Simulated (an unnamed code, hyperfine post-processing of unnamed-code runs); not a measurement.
In doubt: warnings of the run leave room for a lower electronic state (unnamed code), so energies may not be the lowest and differences between runs may mislead.

# LiCoPO4: working out a paramagnetic 31P shift

A spin-polarised calculation (DFT, PBEsol+U, plane-wave PAW, default files (PAW set soft_2), collinear spin, scalar-relativistic; the unnamed code) with all Co moments parallel (S = 1.5 each) puts a spin density ρ↑ − ρ↓ of 0.1278 e/Å³, counted along the moments, at one P nucleus (5 Co through links of 95° (2) and 121 to 128° (4)). Take g = 2, spin-only moments and Θ = -70 K (measured); γ/2π of 31P is 17.2515 MHz/T.

**Task.** Find the contact field, the hyperfine constant and the contact shift at 320 K and 380 K, supposing that the crystal is a paramagnet with these local moments at both.

1. A spin density ρ_s carries a moment density μB ρ_s, and the contact field is B_c = (2μ₀/3) μB ρ_s. For 1 e/Å³ that is 7.769 T, so B_c = 0.9929 T.

2. With H = A S·I summed over the ions, A = γB_c/(2πS) = 17.2515 × 0.9929 / 1.5 = 11.4 MHz.

3. In a field B0 the paramagnet reaches only a fraction of saturation, M/M_sat = g μB (S + 1) B0 / [3 k_B (T − Θ)]. At 320 K this is 2.8706e-03 per tesla, or 1.35 % at 4.7 T.

4. The shift is that fraction of B_c over B0, so B0 drops out: δ = 0.9929 × 2.8706e-03 × 10⁶ = 2850 ppm at 320 K.

5. At 380 K it scales by (320 − Θ)/(380 − Θ) = 0.867, to 2470 ppm.

6. The sign says that the spin at the nucleus is parallel to the Co moments, as where half-filled orbitals delocalise onto the site. Over this level and the 2 others of the session's ladder with the same moment and an open gap (any hybrids aside), the field runs from 0.986 to 1.01 T. Orbital and pseudocontact parts are not included.

Cost of the run (unnamed code, SCF and fields at the nuclei, PBEsol+U, spin-polarised, LiCoPO4, 28 atoms, k-mesh 3×4×5, cutoff 420 eV): 51 s of wall time on 4 threads of Intel Xeon Platinum 8488C (Sapphire Rapids), shared host.

[Hosts, paths, dates, database ids (printed as entryN), source tags and the programs' standing remarks are cut or masked in the printed files.]
